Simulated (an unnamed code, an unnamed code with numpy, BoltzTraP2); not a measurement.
## BaTe: |S| of holes against n = N_ionised, fitted and tested on a withheld row

The database entry behind the starting cell differs from later determinations by our own check (about 2.5 % short), so it need not match the best structure at ambient conditions.

System: BaTe, 1 Ba and 1 Te in the cell, space group Fm-3m. Cell as run: a = 4.995, b = 4.995, c = 4.995 Å, angles 60.0, 60.0, 60.0°, 2 atoms. From the study “BaTe: polar coupling, polarons and model mobilities”.

Method: DFT PBE, scalar-relativistic, plane waves, PAW (unnamed code). Settings shared by all rows: cutoff 420 eV. The relaxation-time mobilities include in-scattering, computed again from the inputs after a first pass without it. The continuum model cannot tell whether a carrier traps itself on a few atoms, as holes do in many halides and oxides. Two models stand side by side: the polaron model dresses the carrier and counts polar modes alone, while the relaxation-time model keeps the bare mass and adds acoustic and impurity scattering, so their mobilities need not agree. Hellwarth's formula also reads low where kT is well under the phonon energy, by about 3kT/2ħω. These are closed-form models on parabolic, isotropic bands, good for trends.

Parabolic valleys; elastic rates added, polar scattering with in-scattering (Rode's ladder).

The table, with one value held back:

| n = N_ionised (cm⁻³) | \|S\| of holes (μV/K) |
| --- | --- |
| 1.000e15 | ? |
| 1.000e16 | 959 |
| 1.000e17 | 762 |
| 1.000e18 | 568 |
| 1.000e19 | 375 |
| 1.000e20 | 185 |

Q: Fit the rows given and predict the |S| of holes at n = N_ionised = 1.000e15 cm⁻³.

**Law.** For a non-degenerate semiconductor the Seebeck coefficient moves by (k/e) ln 10 = 198 μV/K for each decade of carriers, a straight line in log10 n. Only rows with |S| over 200 μV/K (a picked bound, near the onset of degeneracy) and past any maximum of |S| are used. In symbols, S = c0 + c1 log10 n, with |S| of holes in μV/K.

**Fit.** Least squares on 4 rows: the means are 17.5 for log10 n and 666 for the value; the sums about the means are Sxx = 5 and Sxy = -973. So c1 = Sxy/Sxx = -194.6 and c0 = 666 − c1 × 17.5 = 4071.5.

| n = N_ionised (cm⁻³) | log10 n | computed | fit | computed − fit |
| --- | --- | --- | --- | --- |
| 1.000e16 | 16 | 959 | 957.9 | 1.1 |
| 1.000e17 | 17 | 762 | 763.3 | -1.3 |
| 1.000e18 | 18 | 568 | 568.7 | -0.7 |
| 1.000e19 | 19 | 375 | 374.1 | 0.9 |

The slope is -195 μV/K a decade, 98 % of the non-degenerate 198.

**Prediction.** At n = N_ionised = 1.000e15 cm⁻³, log10 n = 15, so the law predicts 1152.5 μV/K. The computed value is 1158 μV/K, 5.5 above the prediction (0.5 % of it). The row lies beyond the fitted rows, so this is an extrapolation. The miss is 5.4 times the rms residual of the fit, 1.0.

Wall times in the study that this comes from, which may hold more runs than are used here (BaTe, 2 atoms), all on 2 threads of Arm Neoverse V2, shared host:

| program | run | level | k-mesh | cutoff | dense mesh | runs | wall time |
| --- | --- | --- | --- | --- | --- | --- | --- |
| unnamed code | SCF | PBE | 4×4×4 | 420 eV | – | 1 | 0.64 s |
| unnamed code | cell relaxation | PBE | 8×8×8 | 420 eV | – | 4 | 3.4 to 7.8 s each |
| unnamed code | SCF, dense-mesh levels and bands, from a saved state | PBE | 8×8×8 | 420 eV | 16×16×16 | 1 | 7.5 s |
| unnamed code | SCF and states at listed k-points, from a saved state | PBE | 8×8×8 | 420 eV | – | 1 | 5.8 s |
| BoltzTraP2 | BoltzTraP2 interpolation and integration | PBE | – | – | 16×16×16 | 1 | 4.8 s |
| unnamed code | SCF and states at listed k-points | PBE | 6×6×6 | 420 eV | – | 6 | 1.6 to 2.7 s each |
| unnamed code | DFPT phonons | PBE | 8×8×8 | 420 eV | – | 1 | 48 s |
| unnamed code | SCF | PBE, spin-orbit | 8×8×8 | 420 eV | – | 1 | 10 s |
| unnamed code | SCF, dense-mesh levels and bands, from a saved state | PBE, spin-orbit | 8×8×8 | 420 eV | 14×14×14 | 1 | 70 s |
| unnamed code | SCF and states at listed k-points, from a saved state | PBE, spin-orbit | 8×8×8 | 420 eV | – | 1 | 87 s |
| BoltzTraP2 | BoltzTraP2 interpolation and integration | PBE, spin-orbit | – | – | 14×14×14 | 1 | 4.6 s |

[Hosts, paths, dates, database ids (printed as entryN), source tags and the programs' standing remarks are cut or masked in the printed files.]
